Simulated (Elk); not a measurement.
# Dielectric function of zinc-blende BP with a bootstrap long-range exchange-correlation kernel

The random-phase approximation (RPA) leaves out the attraction between an excited electron and its hole. For a semiconductor such as boron phosphide, this affects the refractive index a designer would take from the calculation. A kernel $-\alpha/q^2$ restores part of the attraction cheaply. How much does it raise the dielectric function of BP, at zero frequency and below the direct absorption edge, and can it bind an exciton?

## From the Dyson equation to a scalar formula

We use Hartree atomic units, in which $\alpha$ is a pure number. The response functions are matrices in the reciprocal-lattice vectors $\mathbf G,\mathbf G'$. Let $\bar v$ be the Coulomb interaction without its $\mathbf G=0$ term $v_0=4\pi/q^2$. The response without that long-range term obeys

$$\bar\chi=\chi_0+\chi_0(\bar v+f_{xc})\bar\chi .$$

Restoring $v_0$ gives the full response, whose head (the element $\mathbf G=\mathbf G'=0$) is $\chi_{00}=\bar\chi_{00}/(1-v_0\bar\chi_{00})$. The macroscopic dielectric function follows from

$$\frac1{\varepsilon}=1+v_0\chi_{00}=\frac{1}{1-v_0\bar\chi_{00}},\qquad \varepsilon=1-v_0\bar\chi_{00}.$$

Multiplying the Dyson equation by the inverse matrices gives $\bar\chi^{-1}=\chi_0^{-1}-\bar v-f_{xc}$. The RPA is the same equation with $f_{xc}=0$, so

$$\bar\chi=\bar\chi_{RPA}+\bar\chi_{RPA}f_{xc}\bar\chi .$$

The first approximation is to let $f_{xc}=-\alpha/q^2$ act on the head alone. The sums over $\mathbf G$ then reduce to one term:

$$\bar\chi_{00}=\bar\chi_{RPA,00}+\bar\chi_{RPA,00}f_{xc}\bar\chi_{00},\qquad \frac1{\bar\chi_{00}}=\frac1{\bar\chi_{RPA,00}}-f_{xc}.$$

With $\bar\chi_{00}=-(\varepsilon-1)q^2/4\pi$, the powers of $q$ cancel:

$$\frac1{\varepsilon-1}=\frac1{\varepsilon_{RPA}-1}-\frac{\alpha}{4\pi},\qquad \varepsilon-1=\frac{\varepsilon_{RPA}-1}{1-\frac{\alpha}{4\pi}(\varepsilon_{RPA}-1)} .$$

## Fixing the strength

The bootstrap condition is $f_{xc}=\varepsilon^{-1}(0)/\chi_0(0)$. Since $\chi_0(0)=-(\varepsilon_{IP}(0)-1)q^2/4\pi$, where $\varepsilon_{IP}$ is the independent-particle function,

$$\frac{\alpha}{4\pi}=\frac{1}{\varepsilon(0)\,x_0},\qquad x_0=\varepsilon_{IP}(0)-1 .$$

The second approximation is to use this static $\alpha$ at every frequency. With $x=\varepsilon_{RPA}(0)-1$, insertion gives $(\varepsilon-1)(x_0\varepsilon-x)=xx_0\varepsilon$, or

$$x_0\varepsilon^2-b\,\varepsilon+x=0,\qquad b=x+x_0+xx_0 .$$

At $\varepsilon=1$ the left side equals $-xx_0$, which is negative. One root therefore lies below 1, and the larger root is the physical one. Dividing the quadratic by $x_0\varepsilon$ gives the rise directly:

$$\delta\varepsilon=\varepsilon(0)-\varepsilon_{RPA}(0)=\frac{x}{x_0}\left(1-\frac1{\varepsilon(0)}\right).$$

For large $\varepsilon$ the rise tends to $x/x_0$, which is one unit only if local fields are negligible. Setting $x_0=x$ gives the simpler equation $(\varepsilon-1)^2=\varepsilon x$.

## Boron phosphide at zero frequency

The crystal is cubic, so one scalar function suffices.

| quantity | symbol | value | unit | origin |
| --- | --- | --- | --- | --- |
| origin of the cell | $\text{cell}$ | measured (diffraction) | – | structure |
| k-point mesh of the calculation | $\mathbf{k}$ | 12×12×12 | – | setting of the run |
| Lorentzian broadening of the spectrum | $\eta$ | 0.1 | eV | setting of the run |
| least direct gap on the mesh, scissors shift included | $E_g^{dir}$ | 4.215 | eV | computed [1] |
| scissors shift in both calculations | $\Delta$ | 0 | eV | chosen condition |
| static RPA dielectric constant with local fields | $\varepsilon_{RPA}(0)$ | 7.276 | – | computed [2] |
| photon energy below the edge | $E_b$ | 2.953 | eV | chosen condition |
| RPA ε₁ there | $\varepsilon_{RPA}(E_b)$ | 8.862 | – | computed [2] |
| static constant without local fields (independent particles) | $\varepsilon_{IP}(0)$ | 7.768 | – | computed [2] |

[1] Computed: Elk 11.2.3, DFT, mBJ, all-electron APW+lo, Dirac cores, scalar-relativistic bands, ground state.

[2] Computed: Elk 11.2.3, DFT, mBJ, all-electron APW+lo, Dirac cores, scalar-relativistic bands, linear-response TDDFT, optical limit.

The two static susceptibilities are

$$x=7.276-1=6.276,\qquad x_0=7.768-1=6.768 .$$

Local fields thus lower the constant by 0.492. If this difference is ignored in the kernel,

$$\varepsilon^{(1)}(0)=1+\frac{6.276}{2}+\sqrt{\frac{6.276^2}{4}+6.276}=1+3.138+\sqrt{16.12}=8.153 .$$

With $x_0$ kept,

$$b=6.276+6.768+6.276\times6.768=55.52,$$

$$\varepsilon(0)=\frac{55.52+\sqrt{55.52^2-4\times6.276\times6.768}}{2\times6.768}=\frac{55.52+\sqrt{2913}}{2\times6.768}=8.089 .$$

The rise and the kernel strength are

$$\delta\varepsilon=8.089-7.276=0.813,\qquad \alpha=\frac{4\pi}{8.089\times6.768}=0.230 .$$

The rise formula accounts for this size: $x/x_0=0.927$, reduced by about an eighth because $\varepsilon$ is finite.

## Below the direct edge

At $E_b=2.953$ eV,

$$\varepsilon(E_b)=1+\frac{8.862-1}{1-0.230\,(8.862-1)/4\pi}=1+\frac{7.862}{0.8561}=10.18 .$$

The rise over the RPA value has grown to about 1.3, because the same kernel has a larger effect where the RPA response is larger. With negligible absorption the refractive index is

$$n(E_b)=\sqrt{10.18}=3.191 .$$

A bound exciton would appear where the denominator vanishes:

$$\varepsilon_c=1+\frac{4\pi}{0.230}=55.6 .$$

The RPA value at $E_b$ is far smaller. It grows towards the edge but stays finite at a three-dimensional band edge, so a kernel this weak is not expected to bind an exciton in BP.

| quantity | this estimate | held against | unit | estimate less reference |
| --- | --- | --- | --- | --- |
| static constant, against the full matrix solution with the kernel on all reciprocal-lattice vectors | 8.089 | 8.034 (a) | – | +0.055 (+0.7 %) |
| static constant with ε₀ ≈ ε_RPA, same reference | 8.153 | 8.034 (a) | – | +0.12 (+1.5 %) |
| rise over the RPA | 0.813 | 0.758 (a) | – | +0.055 (+7.3 %) |
| ε₁ below the edge | 10.18 | 10.09 (a) | – | +0.090 (+0.9 %) |

(a) Full calculation, as in [2].

## What the agreement tests

The reference is a fuller calculation with the same bands, not a measurement. Both results contain the same RPA constant, so the small error in $\varepsilon(0)$ flatters the formula. The fairer test is the rise, which is 7.3 % too large.

Replacing $\varepsilon_{IP}$ by $\varepsilon_{RPA}$ makes the kernel too strong and accounts for about half of the simpler estimate's excess. The remaining miss does not come from the diagonal elements of the kernel at finite $\mathbf G$. They oppose the Coulomb term there and so weaken the local fields, which by itself would raise the full result. The full result is lower.

Differentiating the scalar formula gives

$$d\varepsilon=(\varepsilon-1)^2\left[\frac{d\alpha}{4\pi}+\frac{d\varepsilon_{RPA}}{(\varepsilon_{RPA}-1)^2}\right].$$

A head kernel about 6 % weaker would remove the misses at both energies. This argues for a single error in effective strength. The scalar equations are exact for a kernel with a head alone, and the diagonal elements at finite $\mathbf G$ act in the wrong direction. By elimination, the miss points to the off-diagonal elements of the bootstrap matrix, which couple the macroscopic field to the local fields.

The model has limits that this comparison cannot reveal. One static $\alpha$ moves strength to lower energy but cannot produce a series of bound states. BP also has an indirect gap, roughly 2 eV in the computed bands, and $E_b$ lies above it, so the real crystal absorbs weakly there with the help of phonons. The calculation contains only vertical transitions.

## The limiting input

For the rise, the limiting input is $\alpha$: a tenth more strength gives about 11 % more static rise. For the dielectric constant itself it is $\varepsilon_{RPA}(0)$, whose error passes through almost one for one when $x$ and $x_0$ change by the same factor. Such a common change of a tenth moves the constant by about 0.6, but the rise by only about 0.01. Below the edge, at fixed $\alpha$, an error in $\varepsilon_{RPA}(E_b)$ is enlarged by roughly a third.

Wall times in the study that this comes from, which may hold more runs than are used here (Elk, mBJ, LAPW, BP, 2 atoms, k-mesh 12×12×12), all on 4 threads of Arm Neoverse V1, shared host:

| run | local-field cutoff | runs | wall time |
| --- | --- | --- | --- |
| SCF | – | 1 | 37 s |
| – | 2.2 1/bohr | 2 | 77 s each |

[Starting structures of one or more of these runs were taken from the Crystallography Open Database.]
